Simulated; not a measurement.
**MoS2 (layered bulk) (P6_3/mmc): band gap by G0W0 on PBEsol**

Aim: the quasiparticle gap of MoS2 (layered bulk) (P6_3/mmc), starting from PBEsol.

Program: an electronic-structure code. Level of theory: PBEsol, then G0W0 on it, plane waves, PAW. Results are calculated unless marked as measured.

**What was measured.**

- Gap 1.87 eV: direct gap at K (A transition); photoreflectance; 295 K; bulk crystal (commercial Bridgman-grown bulk crystal) (“Photoacoustic and modulated reflectance studies of indirect and direct band gap in van der Waals crystals”, 2017, pmc:5684221).

- Gap 1.32 eV: optical gap from UV-Vis absorption; UV-Vis absorption, Tauc plot; powder (hydrothermal flower-like powder) (“Highly Selective NH3 Sensor Based on MoS2/WS2 Heterojunction”, 2023, pmc:10305116).

- Gap 1.3 eV: indirect gap emission from PL; photoluminescence, 532 nm excitation; 300 K; bulk crystal (natural single crystal) (“Multiwavelength excitation Raman Scattering Analysis of bulk and 2 dimensional MoS2: Vibrational properties of atomically thin MoS2 layers”, 2015, arxiv:1506.03228).

### Step 1. Starting point

The structure is hexagonal, space group P6_3/mmc (No. 194). Conventional cell: a = 3.185 Å, b = 3.185 Å, c = 12.480 Å, α = 90.00°, β = 90.00°, γ = 120.00°. Nearest to Mo lie 6 S at 2.42 Å. S has 3 Mo at 2.42 Å nearest. Farther neighbours and most contacts between anions are not listed.

The start is a generated structure, not a measured one.

The logs state that the PAW files were generated under PBE.

### Step 2. Relaxation

The structure is relaxed first.

This step: DFT, PBEsol-D3(BJ), plane waves, PAW; PAW set soft_1.

input.yaml reads:

```yaml
crystal:
  lattice:
    - [3.185, 0.0, 0.0]
    - [-1.5925, 2.7582909111, 0.0]
    - [0.0, 0.0, 12.4800000017]
  atoms:
    - { symbol: Mo, position: [0.3333333333, 0.6666666667, 0.25] }
    - { symbol: S, position: [0.6666666667, 0.3333333333, 0.3758012821] }
    - { symbol: S, position: [0.6666666667, 0.3333333333, 0.1241987179] }
    - { symbol: Mo, position: [0.6666666667, 0.3333333333, 0.75] }
    - { symbol: S, position: [0.3333333333, 0.6666666667, 0.8758012821] }
    - { symbol: S, position: [0.3333333333, 0.6666666667, 0.6241987179] }
kpoints:
  mp_grid: { grid: [9, 9, 2] }
hamiltonian:
  xc: pbesol
  dispersion: d3bj
  pseudopotentials: { kind: paw, paw: { folder: soft_1 }, xc_functional: pbe }
scf:
  occupations: { method: fermi_dirac, width: 0.02 }
relax:
  f_tol: 0.01
  max_steps: 100
  cell: {}
```

Started as:

```console
> dft run input.yaml --threads 3 --pin off --max-ram 92160MiB --backend cuda --events-out ev --progress --plain --runs-dir out --devices 1 --max-vram 13GiB
```

Numbers of over 12 decimals in the logs are rounded to 6 here.

The log of the run:

```text
GPUs: using 1 of 1 available (devices: 1).
Engine: dft, x86_64-unknown-linux-gnu
Pseudopotentials: kind: paw
Pseudopotential: Mo, paw, valence charge 14, recommended cutoff 420 eV (normal), soft_1/Mo.paw
Pseudopotential: S, paw, valence charge 6, recommended cutoff 420 eV (normal), soft_1/S.paw
Functional definition: PBEsol
  exchange = pbesol_x
  correlation = pbesol_c
device memory: the entry about to start is reckoned to put 1.3 GiB on a device that reports 31.1 GiB free (of which the cap on the GPU budget leaves the run 13.0 GiB)
GPU FFT provider: cuFFT
GPU libraries: cuBLAS 13.8.2, cuFFT 12.4.0, cuSOLVER 12.3.4
Crystal: 6 atoms, lattice volume = 109.639 Å³
Basis set: ecut = 420 eV, 2153 PW (Γ), exchange–correlation on 48×48×180 points (8 copies of the dense FFT grid, shifted against one another)
Bands: 32, of which v1, the nominal top of the filled ones, is band 26 counted from 1 (25 counted from 0)
Symmetry: 24 space group operations
Space group: P63/mmc (ITA 194), of the structure as read, at distance tolerance 4.8e-5 Å
k-points: 24 of 162
Non-local potential: Mo, projectors of the file, l = 0: 3, l = 1: 2, l = 2: 2, l = 3: 1
Non-local potential: S, projectors of the file, l = 0: 2, l = 1: 2, l = 2: 1
PAW form: soft (Blöchl's): semilocal exchange-correlation on the pseudo side does not see the compensation charge
PAW frozen core: Mo, regenerated for the run's functional, and the local potential with it (the file was generated under x = pbe(κ = 0.804, μ = 0.219515), c = pbe(β = 0.066725))
PAW frozen core: S, regenerated for the run's functional, and the local potential with it (the file was generated under x = pbe(κ = 0.804, μ = 0.219515), c = pbe(β = 0.066725))
PAW one-centre angular grid: Mo, 590 points (default); XC on 64 Gauss nodes
PAW one-centre angular grid: S, 110 points (default); XC on 64 Gauss nodes
Initial density: superposition of atomic densities (chi_scale 0.1, normalization cell, long waves kept (reshape's long-wave potential 0.08 eV rms))
Initial wavefunctions: pseudopotential atomic-orbital guess
GPU buffer pool allocated for 51840 grid points (all kernels)
GPU transforms: local potential and band sums: pruned to the plane-wave sphere, on 24×24×90
Functional: x = pbesol(κ = 0.804, μ = 0.123457), c = pbesol(β = 0.046)
SCF iter   1: F=—  HF=-13344.118505 eV  |F-HF|=—  |Δ(HF+E_count)|=         —  Δρ=6.03e-2  dr2=4.99e0  ethr=3.10e-3  ⟨swp⟩=8.8  Hψ=4256  notcnv=0
preconditioner: auto → Resta (q_TF=auto, 2.409 Å⁻¹)  ε∞=7.9  [insulator: Δε(μ)=0.854 eV  Ē_g=8.090 eV  σ=0.020 eV  W_gap=1.00  n_scr=26 (ndim 8)  ℏωp=21.3 eV  f_vac=0.003  D(μ)=0.00/eV (n_scr^D=0)  ε∞_Penn≈7.9]
SCF iter   2: F=—  HF=-13342.888485 eV  |F-HF|=—  |Δ(HF+E_count)|=    1.23e0  Δρ=3.10e-2  dr2=1.32e0  ethr=3.10e-3  ⟨swp⟩=2.5  Hψ=1462  notcnv=0
SCF iter   3: F=—  HF=-13342.491022 eV  |F-HF|=—  |Δ(HF+E_count)|=   3.97e-1  Δρ=5.20e-3  dr2=4.45e-2  ethr=2.53e-3  ⟨swp⟩=2.8  Hψ=1338  notcnv=0
SCF iter   4: F=—  HF=-13342.486020 eV  |F-HF|=—  |Δ(HF+E_count)|=   5.00e-3  Δρ=1.21e-3  dr2=2.44e-3  ethr=8.56e-5  ⟨swp⟩=2.4  Hψ=1401  notcnv=0
SCF iter   5: F=—  HF=-13342.487382 eV  |F-HF|=—  |Δ(HF+E_count)|=   1.36e-3  Δρ=4.22e-4  dr2=3.18e-4  ethr=4.69e-6  ⟨swp⟩=2.4  Hψ=1519  notcnv=0
SCF iter   6: F=—  HF=-13342.487543 eV  |F-HF|=—  |Δ(HF+E_count)|=   1.61e-4  Δρ=7.57e-5  dr2=6.85e-6  ethr=6.12e-7  ⟨swp⟩=2.2  Hψ=1208  notcnv=0
SCF iter   7: F=—  HF=-13342.487592 eV  |F-HF|=—  |Δ(HF+E_count)|=   4.95e-5  Δρ=2.33e-5  dr2=5.84e-7  ethr=1.32e-8  ⟨swp⟩=2.5  Hψ=1310  notcnv=0
SCF iter   8: F=-13342.487593 eV  HF=-13342.487593 eV  |F-HF|=1.07e-8  |Δ(HF+E_count)|=   7.79e-7  Δρ=4.69e-6  dr2=2.91e-8  ethr=1.92e-10  ⟨swp⟩=5.9  Hψ=3098  notcnv=0
SCF 1 converged in 8 iterations: F = -13342.487593 eV  dr2 = 2.91e-8
  greatest PAW one-centre occupation: 0.999 electrons in one spin orbital (limit 2), on the Mo atom at site 0 (counted from 0), in its partial waves of l = 0
relax step   1: F+E_penalty+E_count = -13342.48759318 eV  Δ(F+E_penalty+E_count) = +0.000e0 eV  max|allowed force component| = 4.661e-1 eV/Å  Δτ_max = 0.0000 Å  P = -8.058 GPa  Ω = 109.639 Å³  (8 SCF iters, dr2 threshold 1.00e-7 eV, accepted)
[...]
relax step   2: F+E_penalty+E_count = -13342.61133405 eV  Δ(F+E_penalty+E_count) = -1.237e-1 eV  max|allowed force component| = 1.693e-1 eV/Å  Δτ_max = 0.1098 Å  P = +4.004 GPa  Ω = 94.860 Å³  energy of the carried Pulay correction = +2.795e-3 eV  (8 SCF iters, dr2 threshold 6.00e-7 eV, accepted)
[...]
relax step   3: F+E_penalty+E_count = -13342.72036331 eV  Δ(F+E_penalty+E_count) = -1.090e-1 eV  max|allowed force component| = 6.302e-2 eV/Å  Δτ_max = 0.0253 Å  P = -0.755 GPa  Ω = 99.040 Å³  energy of the carried Pulay correction = +1.964e-3 eV  (7 SCF iters, dr2 threshold 6.00e-7 eV, accepted)
[...]
relax step   4: F+E_penalty+E_count = -13342.72281214 eV  Δ(F+E_penalty+E_count) = -2.449e-3 eV  max|allowed force component| = 3.731e-2 eV/Å  Δτ_max = 0.0211 Å  P = +0.014 GPa  Ω = 97.537 Å³  energy of the carried Pulay correction = +2.259e-3 eV  (7 SCF iters, dr2 threshold 6.00e-7 eV, accepted)
[...]
relax step   5: F+E_penalty+E_count = -13342.72375728 eV  Δ(F+E_penalty+E_count) = -9.451e-4 eV  max|allowed force component| = 1.520e-2 eV/Å  Δτ_max = 0.0105 Å  P = +0.080 GPa  Ω = 98.042 Å³  energy of the carried Pulay correction = +2.159e-3 eV  (6 SCF iters, dr2 threshold 1.36e-7 eV, accepted)
[...]
relax step   6: F+E_penalty+E_count = -13342.72378070 eV  Δ(F+E_penalty+E_count) = -2.341e-5 eV  max|allowed force component| = 6.573e-4 eV/Å  Δτ_max = 0.0009 Å  P = +0.005 GPa  Ω = 98.037 Å³  energy of the carried Pulay correction = +2.161e-3 eV  (6 SCF iters, dr2 threshold 4.13e-8 eV, accepted)
[...]
relax step   7: F+E_penalty+E_count = -13342.72177924 eV  Δ(F+E_penalty+E_count) = +2.001e-3 eV  max|allowed force component| = 1.034e-3 eV/Å  Δτ_max = 0.0000 Å  P = +0.002 GPa  Ω = 98.037 Å³  stress off target by 3.34e-3 GPa  SCF on the basis re-selected at this cell (its energy is not comparable with the rows above)  (6 SCF iters)
basis re-selected at this cell: Δ(F+E_penalty+E_count) = +2.001e-3 eV, ΔP = -0.003 GPa vs the last step (what re-selecting the basis moved, of the pressure what is left beyond the Pulay correction that the steps carried, after the strain that the cell walked since its last selection, with what the two solves' SCF thresholds leave and, on support functions, any second-order correction that the steps lacked; it is no measure of the basis error at this ecutwfc). The dense FFT grid was sized anew with the basis: this SCF ran on 24×24×80 points, the steps before it on 24×24×90, so part of this shift can come from that change (see relax.cell in the input reference). [rest of the remark cut]
SCF converged after 6 iterations
Free energy (F): -13342.721779 eV
Harris-Foulkes:  -13342.721779 eV  (|F-HF|=0.00e0)
Internal energy: -13342.721779 eV  (E = F + TS)
E sigma→0 (E₀):  -13342.721779 eV
Fermi energy:    12.784238 eV
--- Per-component energies (eV) ---
  E_band       = -242.614818
  E_kinetic    = 1274.542384
  E_local      = -3502.082234  (includes V_loc(G=0)·N_el)
  E_nonlocal   = 438.685335
  E_hartree    = 1340.051505
  E_xc         = -706.195493
  E_vxc        = -773.772009  (∫ρ·V_xc dr)
  E_paw        = -8677.562090  (= ΣΔE_a)
  E_vpaw       = -360.091421  (= ΣTr[D̂ρ^β])
  E_aug_tail   = 0.000081  (compensation charges beyond the density's cutoff)
  E_ewald      = -3508.412939
  E_disp       = -2.414727  (pairwise vdW)
  E_core_change = 0.666397  (= ΣΔE_core)
  E_smearing   = -0.000000  (= −TS)
  E_closure    = -0.000000  (closes the sum)
  Σ components = -13342.721779   (vs F -13342.721779, Δ=0.00e0)
--- Forces (eV/Å), atoms counted from 1 ---
  atom   1  Mo    -0.00000000    -0.00000000    -0.00000000
  atom   2  S     -0.00000000    -0.00000000     0.00103448
  atom   3  S      0.00000000    -0.00000000    -0.00103448
  atom   4  Mo    -0.00000000     0.00000000     0.00000000
  atom   5  S     -0.00000000     0.00000000     0.00103448
  atom   6  S      0.00000000     0.00000000    -0.00103448
  max |Σ_I F_I| component: 7.52e-18 eV/Å
--- Stress (GPa, compression-positive) ---
        0.001119      -0.000000       0.000000
        0.000000       0.001119       0.000000
        0.000000       0.000000       0.003338
  P = ⅓ Tr σ = 0.0019 GPa (0.019 kbar)
--- Band table (eV; the first three rows and the last of 24) ---
  k-point 0: bands = [... 22 lower, 10.2263, 10.8889, 11.5243, 12.4875, 14.5216, 14.5216, 14.5705, 14.5705, ... 2 higher]
  k-point 1: bands = [... 22 lower, 10.1803, 10.1803, 12.2274, 12.2274, 14.5180, 14.5180, 14.5180, 14.5180, ... 2 higher]
  k-point 2: bands = [... 22 lower, 10.2841, 10.9336, 11.5600, 11.9998, 14.3352, 14.3451, 14.3833, 14.4688, ... 2 higher]
  k-point 23: bands = [... 22 lower, 9.3198, 9.3198, 11.5587, 11.5587, 13.5355, 13.5355, 14.4728, 14.4728, ... 2 higher]
--- Relaxed structure (6 steps of the walk, 6 accepted, 1 SCFs on fresh bases) ---
  F+E_penalty+E_count = -13342.72177924 eV   max|allowed force component| = 1.034e-3 eV/Å   (the final SCF, on the basis selected at the relaxed cell)
  cell:  # Å, volume = 98.0367 Å³
    - [3.109058, 0, 0]
    - [-1.554529, 2.692523, 0]
    - [0, 0, 11.711166]
  atoms:
    - { symbol: Mo, position: [0.333333, 0.666667, 0.250000] }
    - { symbol: S, position: [0.666667, 0.333333, 0.383485] }
    - { symbol: S, position: [0.666667, 0.333333, 0.116515] }
    - { symbol: Mo, position: [0.666667, 0.333333, 0.750000] }
    - { symbol: S, position: [0.333333, 0.666667, 0.883485] }
    - { symbol: S, position: [0.333333, 0.666667, 0.616515] }
```

Elapsed: 8.2 s, on 1 × NVIDIA H100 80GB HBM3 (shared by 6 runs) with 3 threads of AMD EPYC 7R13 (Zen 3), shared host; peak memory 0.99 GiB.

Relaxation path:

| step | energy less that of the first step (eV) | largest force component (eV/Å) | pressure (GPa) | volume (Å³) |
| --- | --- | --- | --- | --- |
| 1 | 0.0000 | 0.4661 | -8.06 | 109.64 |
| 2 | -0.1237 | 0.1693 | 4.00 | 94.86 |
| 3 | -0.2328 | 0.0630 | -0.76 | 99.04 |
| 4 | -0.2352 | 0.0373 | 0.01 | 97.54 |
| 5 | -0.2362 | 0.0152 | 0.08 | 98.04 |
| 6 | -0.2362 | 0.0007 | 0.00 | 98.04 |
| 7* | -0.2342 | 0.0010 | 0.00 | 98.04 |

Relaxation steps marked * repeat the geometry before them on a plane-wave basis chosen anew for their cell, so energy and pressure can jump there.

The run keeps the 24 symmetry operations that it works with, so distortions that break them were not tested.

| conventional cell, symmetrised | before | after | change |
| --- | --- | --- | --- |
| a (Å) | 3.185 | 3.109 | -2.4 % |
| b (Å) | 3.185 | 3.109 | -2.4 % |
| c (Å) | 12.480 | 11.711 | -6.2 % |
| volume (Å³/atom) | 18.27 | 16.34 | -10.6 % |

The atoms that moved most (Å, as changes of fractional coordinates times the final cell):

| atom | dx | dy | dz | length |
| --- | --- | --- | --- | --- |
| S6 | 0.000 | 0.000 | -0.090 | 0.090 |
| S3 | 0.000 | 0.000 | -0.090 | 0.090 |
| S2 | 0.000 | 0.000 | 0.090 | 0.090 |
| S5 | 0.000 | 0.000 | 0.090 | 0.090 |

Final coordinates:

```xyz
6
Lattice="3.1091 0.0000 0.0000 -1.5545 2.6925 0.0000 0.0000 0.0000 11.7112" Properties=species:S:1:pos:R:3 pbc="T T T"
Mo    0.0000    1.7950    2.9278
S     1.5545    0.8975    4.4911
S     1.5545    0.8975    1.3645
Mo    1.5545    0.8975    8.7834
S     0.0000    1.7950   10.3466
S     0.0000    1.7950    7.2201
```

The program's warnings for this run: band table not solved further.

(Continued in part 2 of 3.)

[Paths, hosts, dates, memory and timing lines, banners, echoed tables and standing remarks are left out of the program output.]

[Logs are printed without paths, hosts, clocks, repeated set-up lines and the standing remarks that a program may print on its own settings, such as how far it seeks lower states.]

[Runs of the session that timed out or met a known fault of the program may be left out.]

[Cells called generated may have been cut or substituted from an entry of the Crystallography Open Database or the Materials Project.]

[Hosts, paths, dates, database ids (printed as entryN), source tags and the programs' standing remarks are cut or masked in the printed files.]

[Where an RPA ε∞ is given, it is that of the G0W0 mesh and is not shown converged in it. Names of k-points follow the symmetry that the program found, which can be lower than the space group named. Band edges on a path are those of the sampled points; other points can move an edge, and change direct to indirect where valleys lie close.]

[Hybrid gaps are those of their k-mesh and are not shown converged in it.]
